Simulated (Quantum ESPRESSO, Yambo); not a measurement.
Two runs on HfO2 (P2_1/c).

```
Hf O
1.0
     5.11800    0.00000    0.00000
     0.00000    5.18570    0.00000
    -0.85866    0.00000    5.21387
Hf O
4 8
Direct
  0.27599 0.04209 0.20836
  0.72401 0.54209 0.29164
  0.72401 0.95791 0.79164
  0.27599 0.45791 0.70836
  0.44809 0.75792 0.47851
  0.55191 0.25792 0.02149
  0.55191 0.24208 0.52149
  0.44809 0.74208 0.97851
  0.06978 0.33371 0.34371
  0.93022 0.83371 0.15629
  0.93022 0.66629 0.65629
  0.06978 0.16629 0.84371
```

Geometry: measured (diffraction); atoms relaxed with PBE. The runs that relaxed it are not among those shown. Spin-orbit coupling is left out unless a run names it.

The first (Yambo, one-shot COHSEX on PBE, norm-conserving files, 4×2×2 mesh, 216 bands, screening to 108.8 eV, static) moved the gap on the mesh from 4.10 eV to 6.23 eV.

What gap does the second give (Yambo, one-shot Hartree-Fock on PBE, norm-conserving files, 4×2×2 mesh, 216 bands, static)?

14.70 eV, that is +8.47 eV from the first. Without screening, exchange opens the gap far too much.

The 4×2×2 mesh is coarse for this cell, which bears on the long-range parts of exchange and screening.

The many-body steps are scalar-relativistic: spin-orbit coupling is not in them.

Wall times in the study that this comes from, which may hold more runs than are used here (HfO2, 12 atoms, cutoff 72 Ry), all on 8 MPI ranks of AMD EPYC 7R43 (Zen 3), shared host:

| program | run | level | k-mesh | bands | screening cutoff | wall time |
| --- | --- | --- | --- | --- | --- | --- |
| Quantum ESPRESSO's pw.x | SCF | PBE | 4×4×4 | – | – | 71 s |
| Quantum ESPRESSO's pw.x | states at fixed density | PBE | 4×2×2 | 461 | – | 1.8 min |

Each time is that of one step. Some steps read the files of earlier runs, which need not all be listed here.

[Paths, hosts, dates, memory and timing lines, banners, echoed tables and standing remarks are left out of the program output.]

[Logs are printed without paths, hosts, clocks, repeated set-up lines and the standing remarks that a program may print on its own settings, such as how far it seeks lower states.]

[Runs of the session that timed out or met a known fault of the program may be left out.]

[Hosts, paths, dates, database ids (printed as entryN), source tags and the programs' standing remarks are cut or masked in the printed files.]

[This study's Quantum ESPRESSO runs used version 7.5.]
